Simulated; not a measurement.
Planning a run of the program on KTiS2 (R-3m). The input:

```yaml
crystal:
  lattice:
    - [3.34957724, 5.93939535, 3.34957724]
    - [3.34957724, 3.34957724, 5.93939535]
    - [5.93939535, 3.34957724, 3.34957724]
  atoms:
    - { symbol: K, position: [0.5, 0.5, 0.5] }
    - { symbol: Ti, position: [0.0, 0.0, 0.0] }
    - { symbol: S, position: [0.729474, 0.729474, 0.729474] }
    - { symbol: S, position: [0.270526, 0.270526, 0.270526] }
kpoints:
  mp_grid: { grid: [12, 12, 12] }
  band_path:
    path:
      - [[0.0, 0.0, 0.0], [0.5, 0.5, 0.5], [0.81933673, 0.18066327, 0.5]]
      - [[0.5, -0.18066327, 0.18066327], [0.5, 0.0, 0.0], [0.0, 0.0, 0.0], [0.34033164, -0.34033164, 0.0]]
      - [[0.65966836, 0.0, 0.34033164], [0.5, 0.0, 0.5], [0.0, 0.0, 0.0]]
    npoints: 10
hamiltonian:
  xc: lda
  pseudopotentials: { kind: paw, source: dft }
scf:
  occupations: { method: gaussian, width: 0.08 }
  n_extra_bands: 19
  max_iter: 150
output:
  eigenvalues: true
  forces: true
  stress: true
  fatbands: true
```

```sh
dft run input.yaml --threads 4 --pin off --max-ram 9216MiB --backend cpu --events-out ev --progress --plain --runs-dir out
```

Q: How long will it take on 4 threads of Arm Neoverse V2, shared host, and how much memory?

It took 20 s; on shared hardware allow 9.8 s to 39 s. Peak host memory was 1.2 GiB. The sizes that set the cost: 3867 plane waves a state, 189 irreducible k points and 10 SCF cycles.

[Paths, hosts, dates, memory and timing lines, banners, echoed tables and standing remarks are left out of the program output.]

[Logs are printed without paths, hosts, clocks, repeated set-up lines and the standing remarks that a program may print on its own settings, such as how far it seeks lower states.]

[Runs of the session that timed out or met a known fault of the program may be left out.]

[Hosts, paths, dates, database ids (printed as entryN), source tags and the programs' standing remarks are cut or masked in the printed files.]
